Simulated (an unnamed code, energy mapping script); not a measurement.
# TlCrO2: exchange couplings from total energies

Aim: the exchange couplings of TlCrO2 from the energies of a few collinear orders, and the ordering temperature that they give.

Program: the unnamed code. Level of theory: PBE with U = 5.6 eV on Cr d, ortho-atomic projectors; plane waves, U on orthogonalised atomic orbitals unless named otherwise, collinear spin, no spin–orbit coupling. Results are calculated unless marked as measured.

Report form: the programs' logs are mostly left out.

## 1. The starting structure

Symmetry: P-3m1, No. 164, trigonal system. Conventional cell: a = 3.067 Å, b = 3.067 Å, c = 6.394 Å, α = 90.00°, β = 90.00°, γ = 120.00°. Nearest to Cr lie 6 O at 2.03 Å. Nearest to Tl lie 6 O at 2.83 Å and 6 Tl at 3.07 Å. Nearest to O lie 3 Cr at 2.03 Å. invented: TlCrTe2 (P-3m1) with O for Te. Farther neighbours and most contacts between anions are not listed.

This cell was built for the study (invented: TlCrTe2 (P-3m1) with O for Te), not taken from an experiment; the compound need not form in this structure.

The cell was relaxed beforehand in the unnamed code under PBEsol with U = 3.5 eV on Cr d, ortho-atomic projectors, from parallel moments.

A Hubbard U penalises fractional filling of the shell. It raises the cost of virtual hops to the neighbours, so couplings that rest on such hops usually weaken.

## 2. A run to fix the orbital filling

A corrected shell can settle in several orbital fillings. One parallel run, with an occupation width a fifth wider than the orders use, therefore is to supply the occupation matrices. All orders start from them.

Input file input.yaml:

```yaml
crystal:
  lattice:
    - [3.067179201, -2.45e-07, 0.0]
    - [-1.533589388, 2.656255228, 0.0]
    - [0.0, 0.0, 6.394272888]
  atoms:
    - { symbol: Cr, position: [0.0, 0.0, 0.5], spin: 3.0 }
    - { symbol: Tl, position: [0.0, 0.0, 0.0] }
    - { symbol: O, position: [0.666666667, 0.333333333, 0.654190471] }
    - { symbol: O, position: [0.333333333, 0.666666667, 0.345809529] }
magnetization:
  spin_polarized: true
kpoints:
  mp_grid: { grid: [12, 12, 5] }
hamiltonian:
  xc: pbe
  hubbard:
    sites: [{ species: Cr, l: d, u_eff: 5.6 }]
    projectors: ortho-atomic
scf:
  occupations: { method: fermi_dirac, width: 0.06 }
output:
  eigenvalues: true
```

Command:

```sh
$ dft run input.yaml --threads 4 --pin off --max-ram 8192MiB --backend cpu --events-out ev --progress --plain --runs-dir out
```

Run time: 5.2 s. Hardware: 4 threads of Arm Neoverse V1, shared host; peak memory 0.5 GiB.

This step gave:

- final state: ferromagnetic
- electrons in the corrected shells: 4.273 e
- largest moment: 2.569 μB

## 3. Parallel start in cell A (8 atoms)

The parallel order is the zero of energy for this cell and mesh.

Input file input.yaml:

```yaml
crystal:
  lattice:
    - [-3.067179201, 2.45e-07, 0.0]
    - [4.25e-07, 5.312510211, 0.0]
    - [1.533589388, -2.656255228, -6.394272888]
  atoms:
    - { symbol: Cr, position: [0.75, 0.75, 0.5], spin: 3.0 }
    - { symbol: Cr, position: [0.25, 0.25, 0.5], spin: 3.0 }
    - { symbol: Tl, position: [0.0, 0.0, 0.0] }
    - { symbol: Tl, position: [0.5, 0.5, 0.0] }
    - { symbol: O, position: [0.172904764, 0.839571431, 0.345809529] }
    - { symbol: O, position: [0.672904764, 0.339571431, 0.345809529] }
    - { symbol: O, position: [0.827095236, 0.160428569, 0.654190471] }
    - { symbol: O, position: [0.327095236, 0.660428569, 0.654190471] }
magnetization:
  spin_polarized: true
kpoints:
  mp_grid: { grid: [11, 7, 11] }
hamiltonian:
  xc: pbe
  hubbard:
    sites:
      - { species: Cr, l: d, u_eff: 5.6 }
      - { site: 0, l: d, u_eff: 5.6, starting_ns: [{ spin: up, occupation_matrix: cr1_major }, { spin: down, occupation_matrix: cr1_minor }] }
      - { site: 1, l: d, u_eff: 5.6, starting_ns: [{ spin: up, occupation_matrix: cr1_major }, { spin: down, occupation_matrix: cr1_minor }] }
    projectors: ortho-atomic
    occupation_matrices:
      cr1_major:
        matrix:
          - [0.987, 0.0, 0.0, 0.0, 0.0]
          - [0.0, 0.61, 0.0, 0.0, 0.315]
          - [0.0, 0.0, 0.61, 0.315, 0.0]
          - [0.0, 0.0, 0.315, 0.724, 0.0]
          - [0.0, 0.315, 0.0, 0.0, 0.724]
      cr1_minor:
        matrix:
          - [0.061, 0.0, 0.0, 0.0, 0.0]
          - [0.0, 0.146, 0.0, 0.0, -0.074]
          - [0.0, 0.0, 0.146, -0.074, 0.0]
          - [0.0, 0.0, -0.074, 0.132, 0.0]
          - [0.0, -0.074, 0.0, 0.0, 0.132]
scf:
  occupations: { method: fermi_dirac, width: 0.05 }
output:
  eigenvalues: true
```

Wall time 61 s (4 threads); peak memory 2 GiB.

Spin moment in the sphere by atom:

```csv
atom,spin moment in the sphere (μB)
Cr1,2.57
Cr2,2.57
Tl3,0.01
Tl4,0.01
O5,-0.07
O6,-0.07
O7,-0.07
O8,-0.07
```

The run ends ferromagnetic.

## 4. Compensated +− start in cell A (8 atoms)

This order reverses 4 of the 6 neighbours at 3.07 Å, 4 of the 6 neighbours at 5.31 Å and 2 of the 2 neighbours at 6.39 Å, counted for an average magnetic atom.

Changes to input.yaml since step 3:

```diff
@@ -7,3 +7,3 @@
     - { symbol: Cr, position: [0.75, 0.75, 0.5], spin: 3.0 }
-    - { symbol: Cr, position: [0.25, 0.25, 0.5], spin: 3.0 }
+    - { symbol: Cr, position: [0.25, 0.25, 0.5], spin: -3.0 }
     - { symbol: Tl, position: [0.0, 0.0, 0.0] }
@@ -24,3 +24,3 @@
       - { site: 0, l: d, u_eff: 5.6, starting_ns: [{ spin: up, occupation_matrix: cr1_major }, { spin: down, occupation_matrix: cr1_minor }] }
-      - { site: 1, l: d, u_eff: 5.6, starting_ns: [{ spin: up, occupation_matrix: cr1_major }, { spin: down, occupation_matrix: cr1_minor }] }
+      - { site: 1, l: d, u_eff: 5.6, starting_ns: [{ spin: up, occupation_matrix: cr1_minor }, { spin: down, occupation_matrix: cr1_major }] }
     projectors: ortho-atomic
```

Elapsed: 30 s, on 4 threads; peak memory 1.9 GiB.

Spin moment in the sphere by atom:

```csv
atom,spin moment in the sphere (μB)
Cr1,2.54
Cr2,-2.54
Tl3,0.00
Tl4,0.00
O5,-0.02
O6,0.02
O7,0.02
O8,-0.02
```

The run ends antiferromagnetic, 16.38 meV a magnetic atom above the parallel order of its cell.

## 5. Parallel start in cell B (12 atoms)

A new cell needs its own zero of energy.

Input file input.yaml:

```yaml
crystal:
  lattice:
    - [-3.067179201, 2.45e-07, 0.0]
    - [0.0, 0.0, -6.394272888]
    - [1.533588963, -7.968765439, 0.0]
  atoms:
    - { symbol: Cr, position: [0.333333333, 0.5, 0.666666667], spin: 3.0 }
    - { symbol: Cr, position: [0.666666667, 0.5, 0.333333333], spin: 3.0 }
    - { symbol: Cr, position: [0.0, 0.5, 0.0], spin: 3.0 }
    - { symbol: Tl, position: [0.333333333, 0.0, 0.666666667] }
    - { symbol: Tl, position: [0.666666667, 0.0, 0.333333333] }
    - { symbol: Tl, position: [0.0, 0.0, 0.0] }
    - { symbol: O, position: [0.777777777, 0.345809529, 0.555555556] }
    - { symbol: O, position: [0.111111111, 0.345809529, 0.222222222] }
    - { symbol: O, position: [0.444444444, 0.345809529, 0.888888889] }
    - { symbol: O, position: [0.222222223, 0.654190471, 0.444444444] }
    - { symbol: O, position: [0.555555556, 0.654190471, 0.111111111] }
    - { symbol: O, position: [0.888888889, 0.654190471, 0.777777778] }
magnetization:
  spin_polarized: true
kpoints:
  mp_grid: { grid: [10, 5, 10] }
hamiltonian:
  xc: pbe
  hubbard:
    sites:
      - { species: Cr, l: d, u_eff: 5.6 }
      - { site: 0, l: d, u_eff: 5.6, starting_ns: [{ spin: up, occupation_matrix: cr1_major }, { spin: down, occupation_matrix: cr1_minor }] }
      - { site: 1, l: d, u_eff: 5.6, starting_ns: [{ spin: up, occupation_matrix: cr1_major }, { spin: down, occupation_matrix: cr1_minor }] }
      - { site: 2, l: d, u_eff: 5.6, starting_ns: [{ spin: up, occupation_matrix: cr1_major }, { spin: down, occupation_matrix: cr1_minor }] }
    projectors: ortho-atomic
    occupation_matrices:
      cr1_major:
        matrix:
          - [0.987, 0.0, 0.0, 0.0, 0.0]
          - [0.0, 0.61, 0.0, 0.0, 0.315]
          - [0.0, 0.0, 0.61, 0.315, 0.0]
          - [0.0, 0.0, 0.315, 0.724, 0.0]
          - [0.0, 0.315, 0.0, 0.0, 0.724]
      cr1_minor:
        matrix:
          - [0.061, 0.0, 0.0, 0.0, 0.0]
          - [0.0, 0.146, 0.0, 0.0, -0.074]
          - [0.0, 0.0, 0.146, -0.074, 0.0]
          - [0.0, 0.0, -0.074, 0.132, 0.0]
          - [0.0, -0.074, 0.0, 0.0, 0.132]
scf:
  occupations: { method: fermi_dirac, width: 0.05 }
output:
  eigenvalues: true
```

Elapsed: 95 s, on 4 threads; peak memory 2.7 GiB.

The run ends ferromagnetic. For each magnetic atom its energy differs from the parallel run of the first cell by 0.13 meV, an error that one common reference would have brought in.

## 6. Order 4: uncompensated ++−, cell B of 12 atoms

This order reverses 2.67 of the 6 neighbours at 3.07 Å, 4 of the 6 neighbours at 5.31 Å and 0 of the 2 neighbours at 6.39 Å, counted for an average magnetic atom.

Changes to input.yaml since step 5:

```diff
@@ -8,3 +8,3 @@
     - { symbol: Cr, position: [0.666666667, 0.5, 0.333333333], spin: 3.0 }
-    - { symbol: Cr, position: [0.0, 0.5, 0.0], spin: 3.0 }
+    - { symbol: Cr, position: [0.0, 0.5, 0.0], spin: -3.0 }
     - { symbol: Tl, position: [0.333333333, 0.0, 0.666666667] }
@@ -29,3 +29,3 @@
       - { site: 1, l: d, u_eff: 5.6, starting_ns: [{ spin: up, occupation_matrix: cr1_major }, { spin: down, occupation_matrix: cr1_minor }] }
-      - { site: 2, l: d, u_eff: 5.6, starting_ns: [{ spin: up, occupation_matrix: cr1_major }, { spin: down, occupation_matrix: cr1_minor }] }
+      - { site: 2, l: d, u_eff: 5.6, starting_ns: [{ spin: up, occupation_matrix: cr1_minor }, { spin: down, occupation_matrix: cr1_major }] }
     projectors: ortho-atomic
```

It took 93 s on 4 threads; peak memory 2.7 GiB; 6.1 min of CPU time.

The run ends ferrimagnetic, 8.87 meV a magnetic atom above the parallel order of its cell.

## 7. Run 5 (parallel; cell C, 8 atoms)

The parallel order again, as the reference for this cell.

Input file input.yaml:

```yaml
crystal:
  lattice:
    - [3.067179201, -2.45e-07, 0.0]
    - [-1.533589388, 2.656255228, 0.0]
    - [0.0, 0.0, 12.788545776]
  atoms:
    - { symbol: Cr, position: [0.0, 0.0, 0.25], spin: 3.0 }
    - { symbol: Cr, position: [0.0, 0.0, 0.75], spin: 3.0 }
    - { symbol: Tl, position: [0.0, 0.0, 0.0] }
    - { symbol: Tl, position: [0.0, 0.0, 0.5] }
    - { symbol: O, position: [0.666666667, 0.333333333, 0.327095236] }
    - { symbol: O, position: [0.666666667, 0.333333333, 0.827095236] }
    - { symbol: O, position: [0.333333333, 0.666666667, 0.172904764] }
    - { symbol: O, position: [0.333333333, 0.666666667, 0.672904764] }
magnetization:
  spin_polarized: true
kpoints:
  mp_grid: { grid: [12, 12, 3] }
hamiltonian:
  xc: pbe
  hubbard:
    sites:
      - { species: Cr, l: d, u_eff: 5.6 }
      - { site: 0, l: d, u_eff: 5.6, starting_ns: [{ spin: up, occupation_matrix: cr1_major }, { spin: down, occupation_matrix: cr1_minor }] }
      - { site: 1, l: d, u_eff: 5.6, starting_ns: [{ spin: up, occupation_matrix: cr1_major }, { spin: down, occupation_matrix: cr1_minor }] }
    projectors: ortho-atomic
    occupation_matrices:
      cr1_major:
        matrix:
          - [0.987, 0.0, 0.0, 0.0, 0.0]
          - [0.0, 0.61, 0.0, 0.0, 0.315]
          - [0.0, 0.0, 0.61, 0.315, 0.0]
          - [0.0, 0.0, 0.315, 0.724, 0.0]
          - [0.0, 0.315, 0.0, 0.0, 0.724]
      cr1_minor:
        matrix:
          - [0.061, 0.0, 0.0, 0.0, 0.0]
          - [0.0, 0.146, 0.0, 0.0, -0.074]
          - [0.0, 0.0, 0.146, -0.074, 0.0]
          - [0.0, 0.0, -0.074, 0.132, 0.0]
          - [0.0, -0.074, 0.0, 0.0, 0.132]
scf:
  occupations: { method: fermi_dirac, width: 0.05 }
output:
  eigenvalues: true
```

The job ended after 15 s (4 threads; peak memory 0.78 GiB).

The run ends ferromagnetic. For each magnetic atom its energy differs from the parallel run of the first cell by -0.15 meV, an error that one common reference would have brought in.

## 8. Run 6 (compensated +−; cell C, 8 atoms)

This order reverses 0 of the 6 neighbours at 3.07 Å, 0 of the 6 neighbours at 5.31 Å and 2 of the 2 neighbours at 6.39 Å, counted for an average magnetic atom.

Changes to input.yaml since step 7:

```diff
@@ -7,3 +7,3 @@
     - { symbol: Cr, position: [0.0, 0.0, 0.25], spin: 3.0 }
-    - { symbol: Cr, position: [0.0, 0.0, 0.75], spin: 3.0 }
+    - { symbol: Cr, position: [0.0, 0.0, 0.75], spin: -3.0 }
     - { symbol: Tl, position: [0.0, 0.0, 0.0] }
@@ -24,3 +24,3 @@
       - { site: 0, l: d, u_eff: 5.6, starting_ns: [{ spin: up, occupation_matrix: cr1_major }, { spin: down, occupation_matrix: cr1_minor }] }
-      - { site: 1, l: d, u_eff: 5.6, starting_ns: [{ spin: up, occupation_matrix: cr1_major }, { spin: down, occupation_matrix: cr1_minor }] }
+      - { site: 1, l: d, u_eff: 5.6, starting_ns: [{ spin: up, occupation_matrix: cr1_minor }, { spin: down, occupation_matrix: cr1_major }] }
     projectors: ortho-atomic
```

Elapsed: 7 s, on 4 threads; peak memory 0.76 GiB; 27 s of CPU time.

The run ends antiferromagnetic, 2.92 meV a magnetic atom below the parallel order of its cell.

## 9. Order 7: parallel, cell D of 8 atoms

This run holds the same structure in another cell (b 3.067 → 5.313 Å, c 12.789 → 6.394 Å, γ 120.0 → 90.0°).

Input file input.yaml:

```yaml
crystal:
  lattice:
    - [3.067179201, -2.45e-07, 0.0]
    - [4.25e-07, 5.312510211, 0.0]
    - [0.0, 0.0, 6.394272888]
  atoms:
    - { symbol: Cr, position: [0.0, 0.0, 0.5], spin: 3.0 }
    - { symbol: Cr, position: [0.5, 0.5, 0.5], spin: 3.0 }
    - { symbol: Tl, position: [0.0, 0.0, 0.0] }
    - { symbol: Tl, position: [0.5, 0.5, 0.0] }
    - { symbol: O, position: [0.500000001, 0.166666666, 0.654190471] }
    - { symbol: O, position: [0.0, 0.666666667, 0.654190471] }
    - { symbol: O, position: [0.0, 0.333333334, 0.345809529] }
    - { symbol: O, position: [0.5, 0.833333333, 0.345809529] }
magnetization:
  spin_polarized: true
kpoints:
  mp_grid: { grid: [10, 6, 5] }
hamiltonian:
  xc: pbe
  hubbard:
    sites:
      - { species: Cr, l: d, u_eff: 5.6 }
      - { site: 0, l: d, u_eff: 5.6, starting_ns: [{ spin: up, occupation_matrix: cr1_major }, { spin: down, occupation_matrix: cr1_minor }] }
      - { site: 1, l: d, u_eff: 5.6, starting_ns: [{ spin: up, occupation_matrix: cr1_major }, { spin: down, occupation_matrix: cr1_minor }] }
    projectors: ortho-atomic
    occupation_matrices:
      cr1_major:
        matrix:
          - [0.987, 0.0, 0.0, 0.0, 0.0]
          - [0.0, 0.61, 0.0, 0.0, 0.315]
          - [0.0, 0.0, 0.61, 0.315, 0.0]
          - [0.0, 0.0, 0.315, 0.724, 0.0]
          - [0.0, 0.315, 0.0, 0.0, 0.724]
      cr1_minor:
        matrix:
          - [0.061, 0.0, 0.0, 0.0, 0.0]
          - [0.0, 0.146, 0.0, 0.0, -0.074]
          - [0.0, 0.0, 0.146, -0.074, 0.0]
          - [0.0, 0.0, -0.074, 0.132, 0.0]
          - [0.0, -0.074, 0.0, 0.0, 0.132]
scf:
  occupations: { method: fermi_dirac, width: 0.05 }
output:
  eigenvalues: true
```

It took 24 s on 4 threads; peak memory 1.1 GiB.

The run ends ferromagnetic. For each magnetic atom its energy differs from the parallel run of the first cell by 0.28 meV, an error that one common reference would have brought in.

## 10. Order 8: compensated +−, cell D of 8 atoms

This order reverses 4 of the 6 neighbours at 3.07 Å, 4 of the 6 neighbours at 5.31 Å and 0 of the 2 neighbours at 6.39 Å, counted for an average magnetic atom.

Changes to input.yaml since step 9:

```diff
@@ -7,3 +7,3 @@
     - { symbol: Cr, position: [0.0, 0.0, 0.5], spin: 3.0 }
-    - { symbol: Cr, position: [0.5, 0.5, 0.5], spin: 3.0 }
+    - { symbol: Cr, position: [0.5, 0.5, 0.5], spin: -3.0 }
     - { symbol: Tl, position: [0.0, 0.0, 0.0] }
@@ -24,3 +24,3 @@
       - { site: 0, l: d, u_eff: 5.6, starting_ns: [{ spin: up, occupation_matrix: cr1_major }, { spin: down, occupation_matrix: cr1_minor }] }
-      - { site: 1, l: d, u_eff: 5.6, starting_ns: [{ spin: up, occupation_matrix: cr1_major }, { spin: down, occupation_matrix: cr1_minor }] }
+      - { site: 1, l: d, u_eff: 5.6, starting_ns: [{ spin: up, occupation_matrix: cr1_minor }, { spin: down, occupation_matrix: cr1_major }] }
     projectors: ortho-atomic
```

The job ended after 12 s (4 threads; peak memory 1 GiB; 48 s of CPU time).

The run ends antiferromagnetic, 15.40 meV a magnetic atom above the parallel order of its cell.

## 11. From energies to couplings

Each energy difference is a sum of couplings weighted by the pairs that the order reverses. A few near shells are fitted to the differences by least squares. Energies are those extrapolated to zero occupation width, not the free energies F.

The orders side by side; each is measured from the parallel order in the same cell and on the same mesh:

```csv
order,atoms,energy (meV a magnetic atom),moments (μB),moments kept as typed,"opposed neighbours at 3.07, 5.31, 6.39 Å"
parallel in cell A,8,0.00,2.57,yes,"0, 0, 0"
compensated +− in cell A,8,16.38,2.54,yes,"4, 4, 2"
parallel in cell B,12,0.00,2.57,yes,"0, 0, 0"
uncompensated ++− in cell B,12,8.87,2.54 to 2.55,yes,"2.67, 4, 0"
parallel in cell C,8,0.00,2.57,yes,"0, 0, 0"
compensated +− in cell C,8,-2.92,2.57,yes,"0, 0, 2"
parallel in cell D,8,0.00,2.57,yes,"0, 0, 0"
compensated +− in cell D,8,15.40,2.54,yes,"4, 4, 0"
```

Fitted to E = −Σ J e·e over ordered pairs of unit vectors (J > 0 favours parallel moments):

```csv
pair,distance (Å),neighbours,J (meV)
Cr–Cr,3.07,6,2.94
Cr–Cr,5.31,6,-0.850
Cr–Cr,6.39,2,-0.404
```

These orders cannot tell some unfitted shells from fitted ones: the value at 3.07 Å holds J(3.07) − 2 J(6.13) + 2 J(8.11) − 4 J(8.86), the value at 5.31 Å holds J(5.31) + 2 J(6.13) + 4 J(8.86) and the value at 6.39 Å holds J(6.39) + 6 J(8.86); other unfitted shells add to the values wholly or in part. No temperature is drawn.

Adding the shell at 7.09 Å gives 2.7, -0.52, 0.0030 and -0.12 meV, an exact solve that tests nothing.

## 12. Beside the first set of runs

The first set of orders, under PBE+U (0.7 eV), took 27 min of CPU time summed over its finished orders (seed run apart), these 22 min.

```csv
quantity,this set,first set
"J at 3.07 Å, meV",2.94,1.66
"J at 5.31 Å, meV",-0.850,-1.23
"J at 6.39 Å, meV",-0.404,0.477
```

The coupling that led in the first set goes from 1.66 to 2.94 meV.

## 13. Results

| Item | Value |
| --- | --- |
| lowest order tried | compensated +− in cell C |
| largest fitted value (a combination of shells), Cr–Cr at 3.07 Å | 2.94 meV |

What this shows: Of the orders tried, TlCrO2 prefers the order “compensated +− in cell C” under PBE+U (5.6 eV), with 0 of 6 neighbours at 3.07 Å, 0 of 6 neighbours at 5.31 Å and 2 of 2 neighbours at 6.39 Å opposed. The coupling at 3.07 Å is 1.8 times that of the first set, at 0.80 times the CPU time. The largest fitted value is 2.9 meV, at 3.07 Å. It is a combination of shells that these orders cannot split, so neither its size nor its sign can be laid on that pair alone. The orders also reverse pairs at 6.13 and 7.09 Å, which are not fitted, so the fitted values hold their part too. With 4 differences for 3 couplings the fit misses by 1.3 meV at most, which is not small: farther shells, terms beyond the Heisenberg form or the mesh can cause that. In the fitted orders moments change by up to 1.3 % against the parallel run of the same cell, so their size stays put. With a near shell that the orders cannot separate, no temperature is given.

[Logs and program files are shortened in this print: banners, set-up blocks, solver, clock and traceback lines can be left out without a mark of their own.]

[Logs are printed without paths, hosts, clocks, repeated set-up lines and the standing remarks that a program may print on its own settings, such as how far it seeks lower states.]

[Hosts, paths, dates, database ids (printed as entryN), source tags and the programs' standing remarks are cut or masked in the printed files.]

[Where a cell is said to come from a database of computed structures, the database is the Materials Project.]
